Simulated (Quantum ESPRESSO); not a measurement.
## Magnetic state of CrSiTe3 from several starts

Wanted: the moments of CrSiTe3 and the energy of each order that was tried.

Main program and level: Quantum ESPRESSO 7.5; PBE with U = 3.5 eV on Cr d (ortho-atomic projectors); plane waves with GBRV 1.5 PBE potentials, no spin-orbit coupling.

This is a report of a sequence of runs, with most program output left out.

## Step 1: Starting point

The structure is trigonal, space group R-3 (No. 148). Conventional cell: a = 6.831 Å, b = 6.831 Å, c = 21.773 Å, α = 90.00°, β = 90.00°, γ = 120.00°. Cr has 6 Te at 2.79 to 2.80 Å nearest. Nearest to Si lie 1 Si at 2.27 Å and 3 Te at 2.53 Å. Nearest to Te lie 1 Si at 2.53 Å and 2 Cr at 2.79 to 2.80 Å. Farther neighbours and most contacts between anions are not listed.

The cell comes from Materials Project 2023-11-01, a database of computed structures, and need not be the stable phase.

## Step 2: Run 1, typed as ferro ++

The signs are those of the starting moments on the seeded atoms, the atoms that are given a moment.

Contents of pw.in:

```
&CONTROL
  calculation = 'scf'
  prefix = 'pwscf'
  outdir = './tmp'
  pseudo_dir = './pseudo'
  disk_io = 'nowf'
/
&SYSTEM
  ibrav = 0
  celldm(1) = 8
  nat = 10
  ntyp = 3
  ecutwfc = 40
  ecutrho = 280
  nbnd = 52
  occupations = 'smearing'
  smearing = 'fd'
  degauss = 0.00367493
  nspin = 2
  starting_magnetization(1) = 0.2143
  starting_magnetization(2) = 0
  starting_magnetization(3) = 0
/
&ELECTRONS
  conv_thr = 2d-08
  electron_maxstep = 150
  mixing_beta = 0.3
/
ATOMIC_SPECIES
Cr     51.9961 cr_pbe_v1.5.uspp.F.UPF
Si     28.0850 si_pbe_v1.uspp.F.UPF
Te    127.6000 te_pbe_v1.uspp.F.UPF
CELL_PARAMETERS alat
   0.8067385939986    0.4657707444155    1.7143779670744
  -0.8067385939986    0.4657707444155    1.7143779670744
   0.0000000000000   -0.9315414888310    1.7143779670744
ATOMIC_POSITIONS crystal
Cr      0.6661873000    0.6661873000    0.6661873000
Cr      0.3338127000    0.3338127000    0.3338127000
Si      0.0522024200    0.0522024200    0.0522024200
Si      0.9477975800    0.9477975800    0.9477975800
Te      0.7211835100    0.0776504400    0.4397477900
Te      0.4397477900    0.7211835100    0.0776504400
Te      0.0776504400    0.4397477900    0.7211835100
Te      0.9223495600    0.5602522100    0.2788164900
Te      0.5602522100    0.2788164900    0.9223495600
Te      0.2788164900    0.9223495600    0.5602522100
K_POINTS automatic
4 4 4 0 0 0
HUBBARD {ortho-atomic}
U Cr-3d 3.5000
```

On the command line:

```console
OMP_NUM_THREADS=1 mpirun -n 4 pw.x -nk 4 -in pw.in > pw.out
```

Run time: 91 s. Hardware: 4 MPI ranks of Intel Xeon 6975P-C (Granite Rapids), shared host; peak memory 1.5 GiB; 6 min of CPU time.

Spin moment in the atom's sphere by atom:

```
atom  spin moment in the atom's sphere (μB)
 Cr1                                   3.54
 Cr2                                   3.54
 Si3                                   0.01
 Si4                                   0.01
 Te5                                  -0.13
 Te6                                  -0.13
 Te7                                  -0.13
 Te8                                  -0.13
 Te9                                  -0.13
Te10                                  -0.13
```

This step gave:

- smearing term TS: 0.001656 eV
- magnetization: 6 μB
- absolute magnetization: 9.51 μB
- final state: ferromagnetic

## Step 3: Run 2, typed as antiferro +−

Changes to pw.in since step 2:

```diff
@@ -11,6 +11,6 @@
   nat = 10
-  ntyp = 3
+  ntyp = 4
   ecutwfc = 40
   ecutrho = 280
-  nbnd = 52
+  nbnd = 49
   occupations = 'smearing'
@@ -20,4 +20,5 @@
   starting_magnetization(1) = 0.2143
-  starting_magnetization(2) = 0
+  starting_magnetization(2) = -0.2143
   starting_magnetization(3) = 0
+  starting_magnetization(4) = 0
 /
@@ -29,3 +30,4 @@
 ATOMIC_SPECIES
-Cr     51.9961 cr_pbe_v1.5.uspp.F.UPF
+Cr1    51.9961 cr_pbe_v1.5.uspp.F.UPF
+Cr2    51.9961 cr_pbe_v1.5.uspp.F.UPF
 Si     28.0850 si_pbe_v1.uspp.F.UPF
@@ -37,4 +39,4 @@
 ATOMIC_POSITIONS crystal
-Cr      0.6661873000    0.6661873000    0.6661873000
-Cr      0.3338127000    0.3338127000    0.3338127000
+Cr1     0.6661873000    0.6661873000    0.6661873000
+Cr2     0.3338127000    0.3338127000    0.3338127000
 Si      0.0522024200    0.0522024200    0.0522024200
@@ -50,2 +52,3 @@
 HUBBARD {ortho-atomic}
-U Cr-3d 3.5000
+U Cr1-3d 3.5000
+U Cr2-3d 3.5000
```

Run time: 1.8 min. Hardware: 4 MPI ranks; peak memory 1.6 GiB.

Spin moment in the atom's sphere by atom:

```
atom  spin moment in the atom's sphere (μB)
 Cr1                                   3.51
 Cr2                                  -3.51
 Si3                                   0.00
 Si4                                   0.00
 Te5                                   0.00
 Te6                                   0.00
 Te7                                   0.00
 Te8                                   0.00
 Te9                                   0.00
Te10                                   0.00
```

Numbers from this step:

- smearing term TS: 2.15e-4 eV
- magnetization: 0 μB
- absolute magnetization: 8.827 μB
- final state: antiferromagnetic

## Step 4: Run 3, typed as no spin polarisation

Changes to pw.in since step 3:

```diff
@@ -11,3 +11,3 @@
   nat = 10
-  ntyp = 4
+  ntyp = 3
   ecutwfc = 40
@@ -18,7 +18,2 @@
   degauss = 0.00367493
-  nspin = 2
-  starting_magnetization(1) = 0.2143
-  starting_magnetization(2) = -0.2143
-  starting_magnetization(3) = 0
-  starting_magnetization(4) = 0
 /
@@ -30,4 +25,3 @@
 ATOMIC_SPECIES
-Cr1    51.9961 cr_pbe_v1.5.uspp.F.UPF
-Cr2    51.9961 cr_pbe_v1.5.uspp.F.UPF
+Cr     51.9961 cr_pbe_v1.5.uspp.F.UPF
 Si     28.0850 si_pbe_v1.uspp.F.UPF
@@ -39,4 +33,4 @@
 ATOMIC_POSITIONS crystal
-Cr1     0.6661873000    0.6661873000    0.6661873000
-Cr2     0.3338127000    0.3338127000    0.3338127000
+Cr      0.6661873000    0.6661873000    0.6661873000
+Cr      0.3338127000    0.3338127000    0.3338127000
 Si      0.0522024200    0.0522024200    0.0522024200
@@ -52,3 +46,2 @@
 HUBBARD {ortho-atomic}
-U Cr1-3d 3.5000
-U Cr2-3d 3.5000
+U Cr-3d 3.5000
```

Wall time 54 s (4 MPI ranks); peak memory 1.2 GiB; 3.6 min of CPU time.

Read from the output:

```yaml
smearing_term_ts: 0.02450 eV
final_state: non-magnetic (no spin polarisation)
```

## Step 5: The states side by side

An order is kept where moments of 0.15 μB or more survive with the typed signs; meshes match where a doubled cell samples the same k points as the first cell.

Orders:

```
               start        final state  typed order kept  energy over the lowest (meV a seeded atom)  largest site moment (μB)  net moment (μB a cell of the first run)  mesh matched  CPU time (s)
            ferro ++      ferromagnetic               yes                                           0                     3.544                                        6           yes         361.9
        antiferro +-  antiferromagnetic               yes                                       46.41                     3.512                                        0           yes         419.9
no spin polarisation       non-magnetic                 -                                        3094                         0                                        0           yes           214
```

## Step 6: Occupations of the corrected shells in the lowest state

Occupations of the Hubbard shells:

```
block  type  shell  spin  electrons             occupation numbers
    1    Cr     3d    up      4.152  0.617 0.617 0.971 0.971 0.977
    1    Cr     3d  down     0.3446  0.018 0.018 0.024 0.142 0.142
    2    Cr     3d    up      4.152  0.617 0.617 0.971 0.971 0.977
    2    Cr     3d  down     0.3446  0.018 0.018 0.024 0.142 0.142
```

## Step 7: Outcome

| Quantity | Value |
| --- | --- |
| lowest state found | ferromagnetic (from ferro ++) |
| largest site moment | 3.54 μB |
| next state with moments | antiferromagnetic, 46.4 meV a seeded atom higher |
| state without moments (under the same U) | 3094 meV a seeded atom higher |

In words: Under a U the spinless run pays the Hubbard penalty of a partly filled shell, so its energy overstates what forming the moments gains. This is the lowest of 3 collinear or spinless starts, no proof of the ground state.

[Logs and program files are shortened in this print: banners, set-up blocks, solver, clock and traceback lines can be left out without a mark of their own.]

[Logs are printed without paths, hosts, clocks, repeated set-up lines and the standing remarks that a program may print on its own settings, such as how far it seeks lower states.]

[Hosts, paths, dates, database ids (printed as entryN), source tags and the programs' standing remarks are cut or masked in the printed files.]

[Where a cell is said to come from a database of computed structures, the database is the Materials Project.]
